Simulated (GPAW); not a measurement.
RbO (Immm), treated twice.

The database entry behind the starting cell has ideal inner coordinates that were not refined, so it need not match the best structure at ambient conditions.

```
Rb O
1.0
    -2.10050    2.99150    3.53750
     2.10050   -2.99150    3.53750
     2.10050    2.99150   -3.53750
Rb O
2 2
Direct
  0.75000 0.75000 0.00000
  0.25000 0.25000 0.00000
  0.62500 0.00000 0.62500
  0.37500 0.00000 0.37500
```

The cell and positions come from the Crystallography Open Database and are kept as given unless a step says otherwise.

The first (GPAW, G0W0 on LDA, PAW, 4×4×4 mesh, 67 bands, screening to 48 eV, Godby-Needs plasmon pole) moved the gap on the mesh from 1.61 eV to 3.55 eV.

What gap does the second give (GPAW, G0W0 on LDA, PAW, 4×4×4 mesh, 67 bands, screening to 48 eV, full frequency, Hilbert transform)?

3.52 eV, that is −0.03 eV from the first. These two treatments agree here; that need not hold for other pole counts or grids.

These stock PAW sets were not made for GW.

In the G0W0 run levels were corrected at 1 k point alone, so a gap called «on the mesh» is the least over those, and an edge elsewhere would be missed.

Measured cost of this study's runs, whether or not they are used above (GPAW, LDA, RbO, 4 atoms, cutoff 600 eV), all on 4 MPI ranks of Arm Neoverse V2, shared host:

| run | k-mesh | bands | screening cutoff | frequencies | wall time |
| --- | --- | --- | --- | --- | --- |
| SCF | 8×8×8 | – | – | – | 33 s |
| states at fixed density | 4×4×4 | 154 | – | – | 74 s |
| G0W0 | 4×4×4 | 67 | 48 eV | plasmon pole | 57 s |
| G0W0 | 4×4×4 | 67 | 48 eV | full frequency | 74 s |

Each time is that of one step. Some steps read the files of earlier runs, which need not all be listed here.

[Paths, hosts, dates, memory and timing lines, banners, echoed tables and standing remarks are left out of the program output.]

[Logs are printed without paths, hosts, clocks, repeated set-up lines and the standing remarks that a program may print on its own settings, such as how far it seeks lower states.]

[Runs of the session that timed out or met a known fault of the program may be left out.]

[Hosts, paths, dates, database ids (printed as entryN), source tags and the programs' standing remarks are cut or masked in the printed files.]
